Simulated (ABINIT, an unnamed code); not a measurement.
## How the form of the self-energy moves the gap of K2Te (Fm-3m)

Wanted: the gap of K2Te (Fm-3m) under several approximations, with cost.

Calculated with ABINIT 10.8.3; LDA and many-body steps on it, plane waves.

Report form: the programs' logs are mostly left out.

The database entry behind the starting cell differs from later determinations by our own check (0.1 to 0.3 % short, probably kX units), so it need not match the best structure at ambient conditions.

## Step 1: The structure

The structure is cubic, space group Fm-3m (No. 225). The conventional cell has a = 8.152 Å, b = 8.152 Å, c = 8.152 Å, α = 90.00°, β = 90.00°, γ = 90.00°. Nearest to K lie 4 Te at 3.53 Å. Te has 8 K at 3.53 Å nearest. Farther neighbours and most contacts between anions are not listed.

As a file:

```cif
data_structure
_symmetry_space_group_name_H-M 'P 1'
_symmetry_Int_Tables_number 1
_cell_length_a 5.7643
_cell_length_b 5.7643
_cell_length_c 5.7643
_cell_angle_alpha 60.000
_cell_angle_beta 60.000
_cell_angle_gamma 60.000
_cell_volume 135.44
loop_
_atom_site_label
_atom_site_type_symbol
_atom_site_fract_x
_atom_site_fract_y
_atom_site_fract_z
_atom_site_occupancy
K1 K 0.25000 0.25000 0.25000 1
K2 K 0.75000 0.75000 0.75000 1
Te3 Te 0.00000 0.00000 0.00000 1
```

The cell and positions come from the Crystallography Open Database and are kept as given unless a step says otherwise. Spin-orbit coupling is left out unless a step names it.

## Step 2: Empty states on the mesh, 2×2×2 mesh, 265 bands

This step: ABINIT 10.8.3; DFT, LDA, plane waves, norm-conserving pseudopotentials.

The sums over transitions need many empty states on a uniform mesh; this step solves for them.

run.abi reads:

```
acell 3*1.0 Angstrom
rprim 
  -0.000000000000 4.076000000000 4.076000000000
  4.076000000000 -0.000000000000 4.076000000000
  4.076000000000 4.076000000000 -0.000000000000
ntypat 2
znucl 19 52
natom 3
typat 1 1 2
xred 
  0.250000000000 0.250000000000 0.250000000000
  0.750000000000 0.750000000000 0.750000000000
  0.000000000000 0.000000000000 0.000000000000
pp_dirpath "pseudos"
pseudos "K.upf, Te.upf"
ecut 39
ngkpt 2 2 2
nshiftk 1
shiftk 0 0 0
kptopt 1
chksymbreak 0
iscf -2
irdden 1
istwfk *1
nband 265
nbdbuf 24
tolwfr 1e-09
nstep 60
prtvol 0
indata_prefix "in"
outdata_prefix "out"
tmpdata_prefix "tmp"
```

Launch:

```sh
$ OMP_NUM_THREADS=1 mpirun -n 3 abinit run.abi > log
```

The job ended after 4.1 min (3 MPI ranks of Intel Xeon Platinum 8259CL at 2.50GHz (Skylake/Cascade Lake), shared host; peak memory 0.45 GiB; 12 min of CPU time).

This step gave:

- gap: 1.962 eV
- k of the valence top: 0.5, 0, 0
- k of the conduction bottom: 0, 0, 0
- least direct gap: 2.020 eV
- k points computed: 3
- lowest point of the top converged band, above the valence top: 74.2087 eV

On this mesh the gap is 1.962 eV.

The density comes from a self-consistent run that is not shown.

## Step 3: Screening, 2×2×2 mesh, 110 bands, screening to 114.3 eV

The RPA dielectric matrix is built and inverted for each q.

This step: RPA screening on LDA, plane waves, norm-conserving pseudopotentials.

run.abi: that of step 2 with these lines changed.

```diff
@@ -21,10 +21,11 @@
 chksymbreak 0
-iscf -2
-irdden 1
 istwfk *1
-nband 265
-nbdbuf 24
-tolwfr 1e-09
-nstep 60
-prtvol 0
+occopt 1
+irdwfk 1
+optdriver 3
+nband 110
+ecuteps 4.2
+inclvkb 2
+awtr 1
+symchi 1
 indata_prefix "in"
```

Launch:

```sh
$ OMP_NUM_THREADS=1 mpirun -n 4 abinit run.abi > log
```

Elapsed: 22 s, on 4 MPI ranks; peak memory 1.4 GiB; 89 s of CPU time.

This step gave:

| Quantity | Value |
| --- | --- |
| ε∞ with local fields, on this mesh, along the program's q direction | 4.798 |
| the same without local fields | 5.992 |
| plasma frequency | 20.68 eV |
| plane waves in the screening matrix | 339 |

Local fields lower ε∞ by 20 %. On a Γ-centred mesh this coarse the value itself is usually too large, while a short band sum pulls it down.

## Step 4: G0W0, Godby-Needs plasmon pole

The self-energy is evaluated for the states that the input lists, and the levels follow from it, in one-shot runs by the linearised quasiparticle equation.

This step: G0W0 on LDA, plane waves, norm-conserving pseudopotentials.

run.abi: that of step 3 with these lines changed.

```diff
@@ -24,8 +24,17 @@
 irdwfk 1
-optdriver 3
+optdriver 4
 nband 110
+gwcalctyp 0
+ecutsigx 39
+symsigma 1
+nkptgw 2
+kptgw 
+  0.5000000000 0.0000000000 0.0000000000
+  0.0000000000 0.0000000000 0.0000000000
+bdgw 
+  20 23
+  19 24
 ecuteps 4.2
-inclvkb 2
-awtr 1
-symchi 1
+irdscr 1
+ppmodel 1
 indata_prefix "in"
```

Wall time 14 s (4 MPI ranks); peak memory 1.4 GiB.

Numbers from this step:

```
G0W0 gap on the points computed              : 3.220 eV
starting gap on the mesh                     : 1.962 eV
k of the valence top                         : 0.5, 0, 0
k of the conduction bottom                   : 0, 0, 0
Z at the valence top                         : 0.794
Z at the conduction bottom                   : 0.83
least direct G0W0 gap on the computed points : 3.269 eV
```

The gap on the mesh goes from 1.96 eV to 3.22 eV, a correction of +1.26 eV.

## Step 5: G0W0, Engel-Farid plasmon pole

run.abi: that of step 4 with these lines changed.

```diff
@@ -38,3 +38,3 @@
 irdscr 1
-ppmodel 1
+ppmodel 4
 indata_prefix "in"
```

Wall time 11 s (4 MPI ranks); peak memory 1.3 GiB.

Numbers from this step:

```yaml
g0w0_gap_on_the_points_computed: 3.248 eV
starting_gap_on_the_mesh: 1.962 eV
k_of_the_valence_top: 0.5, 0, 0
k_of_the_conduction_bottom: 0, 0, 0
z_at_the_valence_top: 0.798
z_at_the_conduction_bottom: 0.831
least_direct_g0w0_gap_on_the_computed_points: 3.296 eV
```

Against G0W0 in ABINIT (2×2×2 mesh, 110 bands, screening to 114.3 eV, Godby-Needs plasmon pole), the gap moves by +0.028 eV.

## Step 6: G0W0, von der Linden-Horsch plasmon pole

run.abi: that of step 5 with these lines changed.

```diff
@@ -38,3 +38,3 @@
 irdscr 1
-ppmodel 4
+ppmodel 3
 indata_prefix "in"
```

The job ended after 11 s (4 MPI ranks; peak memory 1.3 GiB).

Numbers from this step:

```
G0W0 gap on the points computed              : 3.429 eV
starting gap on the mesh                     : 1.962 eV
k of the valence top                         : 0.5, 0, 0
k of the conduction bottom                   : 0, 0, 0
least direct G0W0 gap on the computed points : 3.482 eV
```

Against G0W0 in ABINIT (2×2×2 mesh, 110 bands, screening to 114.3 eV, Godby-Needs plasmon pole), the gap moves by +0.209 eV.

## Step 7: One-shot Hartree-Fock

This step: one-shot Hartree-Fock on LDA, plane waves, norm-conserving pseudopotentials.

run.abi: that of step 6 with these lines changed.

```diff
@@ -25,4 +25,4 @@
 optdriver 4
-nband 110
-gwcalctyp 0
+nband 25
+gwcalctyp 5
 ecutsigx 39
@@ -36,5 +36,4 @@
   19 24
-ecuteps 4.2
-irdscr 1
-ppmodel 3
+ixc_sigma 40
+fftgw 31
 indata_prefix "in"
```

The job ended after 6.9 s (4 MPI ranks; peak memory 1.2 GiB; 27 s of CPU time).

Numbers from this step:

```yaml
quasiparticle_gap_on_the_points_computed: 7.713 eV
starting_gap_on_the_mesh: 1.962 eV
k_of_the_valence_top: 0.5, 0, 0
k_of_the_conduction_bottom: 0, 0, 0
least_direct_quasiparticle_gap_on_the_computed_points: 7.747 eV
```

Against G0W0 in ABINIT (2×2×2 mesh, 110 bands, screening to 114.3 eV, Godby-Needs plasmon pole), the gap moves by +4.493 eV.

## Step 8: Side by side

Times are wall times on 4 MPI ranks of Intel Xeon Platinum 8259CL at 2.50GHz (Skylake/Cascade Lake), shared host, good to a factor of about two. A run's time includes the screening step that it read.

| run | mesh | bands | screening cutoff (eV) | DFT gap (eV) | gap on the mesh (eV) | direct (eV) | ε∞ used | time |
| --- | --- | --- | --- | --- | --- | --- | --- | --- |
| G0W0, Godby-Needs plasmon pole | 2×2×2 | 110 | 114.3 | 1.962 | 3.220 | 3.269 | 4.80 | 37 s |
| G0W0, Engel-Farid plasmon pole | 2×2×2 | 110 | 114.3 | 1.962 | 3.248 | 3.296 | 4.80 | 34 s |
| G0W0, von der Linden-Horsch plasmon pole | 2×2×2 | 110 | 114.3 | 1.962 | 3.429 | 3.482 | 4.80 | 34 s |
| one-shot Hartree-Fock | 2×2×2 | - | - | 1.962 | 7.713 | 7.747 | - | 6.9 s |

## Step 9: What came out

```json
{
  "G0W0, Godby-Needs plasmon pole": "3.220 eV",
  "G0W0, Engel-Farid plasmon pole": "3.248 eV",
  "G0W0, von der Linden-Horsch plasmon pole": "3.429 eV",
  "one-shot Hartree-Fock": "7.713 eV",
  "known limits": "not at the basis limit; no spin-orbit coupling; coarse k mesh"
}
```

G0W0, Engel-Farid plasmon pole: +0.028 eV against G0W0, Godby-Needs plasmon pole. G0W0, von der Linden-Horsch plasmon pole: +0.209 eV against G0W0, Godby-Needs plasmon pole. One-shot Hartree-Fock: +4.493 eV against G0W0, Godby-Needs plasmon pole. Bare exchange alone opens the gap to 7.71 eV; against G0W0, correlation takes back 4.49 eV. Bands and cutoff are finite, so the gap is not at the basis limit. The miss can reach some tenths of an eV and take either sign; the mesh is an error of its own. In the G0W0 runs levels were corrected at 2 k points alone, so a gap called «on the mesh» is the least over those, and an edge elsewhere would be missed. The 2×2×2 mesh is coarse for this cell, which bears on the long-range parts of exchange and screening. The many-body steps are scalar-relativistic: spin-orbit coupling is not in them.

[Paths, hosts, dates, memory and timing lines, banners, echoed tables and standing remarks are left out of the program output.]

[Logs are printed without paths, hosts, clocks, repeated set-up lines and the standing remarks that a program may print on its own settings, such as how far it seeks lower states.]

[Runs of the session that timed out or met a known fault of the program may be left out.]

[Hosts, paths, dates, database ids (printed as entryN), source tags and the programs' standing remarks are cut or masked in the printed files.]

[G0W0 gaps are taken among the corrected bands and points alone; a level outside them can change the order at an edge.]

[Where the unnamed code stands beside ABINIT at settings called matched, ABINIT's density can come from a denser mesh and the files from another edition; pairs whose starting gaps differed by over 0.03 eV were left out, so agreement reads better than it is.]
